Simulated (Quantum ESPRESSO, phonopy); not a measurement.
## CaF2: pressure against volume, fitted and tested on a withheld row

System: CaF2, 1 Ca and 2 F in the cell, space group Fm-3m. From the study “CaF2 (Fm-3m): phonons against volume”.

Method: DFT PBE+D3(BJ), scalar-relativistic, plane waves, GBRV ultrasoft pseudopotentials (Quantum ESPRESSO 7.5). Settings shared by all rows: cutoff 45 Ry. The q-mesh is coarse, and the expansion can converge slowly with it.

Results; the value marked ? is withheld:

| volume (Å³/atom) | pressure (GPa) |
| --- | --- |
| 13.212 | 2.676 |
| 13.416 | 1.284 |
| 13.62 | 0.001 |
| 13.825 | ? |
| 14.029 | -2.269 |
| 14.301 | -3.588 |

Q: What pressure should the row at volume = 13.825 Å³/atom hold? Fit a suitable law to the other rows.

**Law.** The bulk modulus is B = −dP/d ln V, and it changes with volume, so the pressure is fitted as a parabola in u = ln(V/13.825). In symbols, P = c0 + c1 u + c2 u², with pressure in GPa.

**Fit.** Least squares on 5 rows gives c0 = -1.18611, c1 = -76.9531 and c2 = 179.664.

| volume (Å³/atom) | u | computed | fit | computed − fit |
| --- | --- | --- | --- | --- |
| 13.212 | -0.045353 | 2.676 | 2.6735 | 0.0025 |
| 13.416 | -0.030031 | 1.284 | 1.2869 | -0.0029 |
| 13.62 | -0.014939 | 0.001 | 0.0036 | -0.0026 |
| 14.029 | 0.014648 | -2.269 | -2.2748 | 0.0058 |
| 14.301 | 0.033851 | -3.588 | -3.5852 | -0.0028 |

At V = 13.825, where u = 0, the slope gives B = −dP/d ln V = 77 GPa. The fit crosses zero pressure at u = -0.0149, V = 13.62 Å³/atom.

**Prediction.** At volume = 13.825 Å³/atom, u = 0, so the law predicts -1.1861 GPa. The computed value is -1.180 GPa, 0.0061 above the prediction (0.5 % of it). The row lies between fitted rows, so this is an interpolation. The miss is 1.7 times the rms residual of the fit, 0.0035.

Measured cost of this study's runs, whether or not they are used above (PBE+D3(BJ), CaF2, cutoff 45 Ry), on shared hosts:

| program | run | atoms | k-mesh | supercell | hardware | runs | wall time |
| --- | --- | --- | --- | --- | --- | --- | --- |
| Quantum ESPRESSO's pw.x | SCF | 3 | 6×6×6 | – | 8 MPI ranks of Arm Neoverse V2 | 1 | 1.7 s |
| Quantum ESPRESSO's pw.x | cell relaxation | 3 | 8×8×8 | – | 8 MPI ranks of Arm Neoverse V2 | 1 | 7.8 s |
| Quantum ESPRESSO's pw.x | SCF | 3 | 8×8×8 | – | 8 MPI ranks of Arm Neoverse V2 | 6 | 2.6 to 2.8 s each |
| Quantum ESPRESSO's d3hess.x | Hessian of the dispersion term | 3 | 8×8×8 | – | 1 thread of Arm Neoverse V2 | 6 | 2.1 to 2.3 s each |
| Quantum ESPRESSO's ph.x | phonons by linear response | 3 | 8×8×8 | – | 8 MPI ranks of Arm Neoverse V2 | 6 | 38 to 40 s each |
| Quantum ESPRESSO's pw.x | SCF | 24 in the unit cell | 3×3×3 | 2×2×2 | 4 MPI ranks of Arm Neoverse V2 | 7 | 86 s to 2.2 min each |

Each time is that of one step. Some steps read the files of earlier runs, which need not all be listed here.

[Hosts, paths, dates, database ids (printed as entryN), source tags and the programs' standing remarks are cut or masked in the printed files.]

[A step with changed settings may run another functional than the one named; its input shows which.]
